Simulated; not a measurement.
# GaAs (F-43m) under uniaxial strain along [001], part 2 of 2

Aim: how do the optical modes of GaAs (F-43m) shift and split under this strain?

DFT PBE, scalar-relativistic, plane waves, PAW; PAW set soft_1.

So far, highest optical mode at the zone centre (no LO-TO term) (cm⁻¹): step 4 (modes at rest) 252; step 6 (strain 1 %) 251.

## (7) A member of the series: uniaxial strain of -4 % along [001] (continued)

The steps of the relaxation:

```
step  energy less that of the first step (eV)  largest force component (eV/Å)  pressure (GPa)  volume (Å³)
   1                                   0.0000                          0.0000            1.38        46.39
   2                                  -0.0004                          0.0000            1.02        46.64
   3                                  -0.0004                          0.0000            0.94        46.70
  4*                                  -0.0005                          0.0000            0.94        46.70
```

Relaxation steps marked * repeat the geometry before them on a plane-wave basis chosen anew for their cell, so energy and pressure can jump there.

The run keeps the 8 symmetry operations that it works with, so distortions that break them were not tested.

```
conventional cell, symmetrised  before  after  change
                         a (Å)   4.101  4.115  +0.3 %
                         b (Å)   4.101  4.115  +0.3 %
                         c (Å)   5.516  5.516  +0.0 %
              volume (Å³/atom)   23.19  23.35  +0.7 %
```

Final coordinates:

```xyz
2
Lattice="0.0000 2.9097 2.7580 2.9097 0.0000 2.7580 2.9097 2.9097 0.0000" Properties=species:S:1:pos:R:3 pbc="T T T"
Ga    0.0000    0.0000    0.0000
As    4.3645    4.3645    4.1370
```

This step gave:

```yaml
pressure: 0.9362 GPa
volume_per_atom: 23.35 Å³
gap_on_the_k_mesh: 0.07193 eV
```

The forces vanish by symmetry.

The cell grew by 0.7 % in volume.

## (8) Zone-centre modes of the member: uniaxial strain of -4 % along [001]

The zone-centre modes follow for uniaxial strain of -4 % along [001].

input.yaml reads:

```yaml
crystal:
  lattice:
    - [0.0, 2.9096623175, 2.7580292932]
    - [2.9096623175, 0.0, 2.7580292932]
    - [2.9096623175, 2.9096623175, 0.0]
  atoms:
    - { symbol: Ga, position: [0.0, 0.0, 0.0] }
    - { symbol: As, position: [0.75, 0.75, 0.75] }
kpoints:
  mp_grid: { grid: [12, 12, 12] }
hamiltonian:
  xc: pbe
  pseudopotentials: { kind: paw, paw: { folder: soft_1 } }
scf:
  occupations: { method: gaussian, width: 0.02 }
output:
  eigenvalues: true
phonons:
  method: dfpt
```

Run with:

```console
$ dft run input.yaml --threads 4 --pin off --max-ram 10240MiB --backend cpu --events-out ev --progress --plain --runs-dir out
```

It took 30 s on 4 threads of Arm Neoverse V2, shared host; peak memory 1 GiB; 1.9 min of CPU time.

Numbers from this step:

| Item | Value |
| --- | --- |
| sum-rule residual before enforcement | 1.93e-5 eV/Å² |
| highest optical mode at the zone centre (no LO-TO term) | 256.1 cm⁻¹ |
| lowest optical zone-centre mode | 254.9 cm⁻¹ |

Without the LO-TO term. Patterns of degenerate modes are one choice out of their space. Modes at Γ, with each element's share of the kinetic energy:

```
mode  frequency (cm⁻¹)  symmetry  Ga %  As %
   1               0.0  acoustic    48    52
   2               0.0  acoustic    48    52
   3               0.0  acoustic    48    52
   4             254.9        B2    52    48
   5             256.1         E    52    48
   6             256.1         E    52    48
```

Without the LO-TO term the lowest optical mode is real, 255 cm⁻¹, and the highest lies at 256.1 cm⁻¹.

## (9) All members side by side

The members are set side by side, also those not shown above.

Stress is positive in compression; energies are extrapolated to zero smearing, and E0 is that at rest; members with a gap under 0.05 eV are left out; the edges not held and the atoms are relaxed in each cell; all runs use 12×12×12 k points and Gaussian smearing of 0.02 eV. State of the crystal along the series:

```
strain (%)  stress along the axis (GPa)  free strain along [100] (%)  free strain along [010] (%)  E - E0 (meV/atom)  gap on mesh (eV)
        -4                        2.805                        1.278                        1.278              8.648           0.07193
        -3                        2.144                       0.9401                       0.9401              4.902           0.09746
        -2                        1.454                       0.6145                       0.6145              2.195             0.121
        -1                       0.7392                       0.3011                       0.3011             0.5538            0.1423
         0                      8.57e-4                            0                            0                  0            0.1614
         1                      -0.7574                      -0.2884                      -0.2884             0.5594            0.1061
```

Optical modes are counted from below at rest and tracked from member to member by their patterns, and modes that stay within 0.3 cm⁻¹ of each other stand once; labels, where given, are those at rest; members with a gap under 0.05 eV are left out; the edges not held and the atoms are relaxed in each cell; all runs use 12×12×12 k points and Gaussian smearing of 0.02 eV. Optical modes along the series:

```
strain (%)  optical mode 1 T2, doublet (cm⁻¹)  optical mode 2 T2, singlet (cm⁻¹)
        -4                              256.1                              254.9
        -3                              255.2                              254.5
        -2                              254.3                              253.8
        -1                              253.2                                253
         0                              251.9                              251.9
         1                              250.5                              250.6
```

Value and slope at zero strain of a cubic (a lower polynomial where under five rows exist) through the rows within 2 % of rest. Slopes at rest:

```
                      mode  frequency (cm⁻¹)  shift per percent of strain (cm⁻¹)  shift per GPa of compressive stress (cm⁻¹)
optical mode 1 T2, doublet             251.9                               -1.32                                        1.76
optical mode 2 T2, singlet             251.9                               -1.17                                        1.57
```

## (10) Summary of results

```yaml
members: 6
highest_optical_mode_at_the_zone_centre_no_lo_to_term_at_rest: 251.9 cm⁻¹
young_s_modulus_along_001: 74.8 GPa
optical_mode_1_t2_doublet_shift_per_percent: -1.32 cm⁻¹
optical_mode_2_t2_singlet_shift_per_percent: -1.17 cm⁻¹
```

**Reading.** The stress changes by 0.75 GPa for each percent, a Young’s modulus of 75 GPa along [001]. For each percent the free edge responds with -0.29 %. The strain lowers the symmetry: the level at 251.9 cm⁻¹ splits, into 256.1 and 254.9 cm⁻¹ at -4 %. The fastest shift in the table of slopes is -1.3 cm⁻¹ for each percent (optical mode 1 T2, doublet), or 1.8 cm⁻¹ for each GPa of compressive stress. For small strain, the measured shift of a line that Raman or infrared light can see, divided by its slope, estimates the stress, if the state of stress is of this kind. At strain (%) 2, 3 and 4 the gap on the mesh is under 0.05 eV, where mesh and smearing no longer suit, so these members are left out. These are harmonic frequencies at zero temperature: anharmonic shifts, linewidths and thermal expansion are left out. Only the zone centre was solved, so an instability at another wavevector cannot show here.

[Logs are printed without paths, hosts, clocks, repeated set-up lines and the standing remarks that a program may print on its own settings, such as how far it seeks lower states.]

[Hosts, paths, dates, database ids (printed as entryN), source tags and the programs' standing remarks are cut or masked in the printed files.]
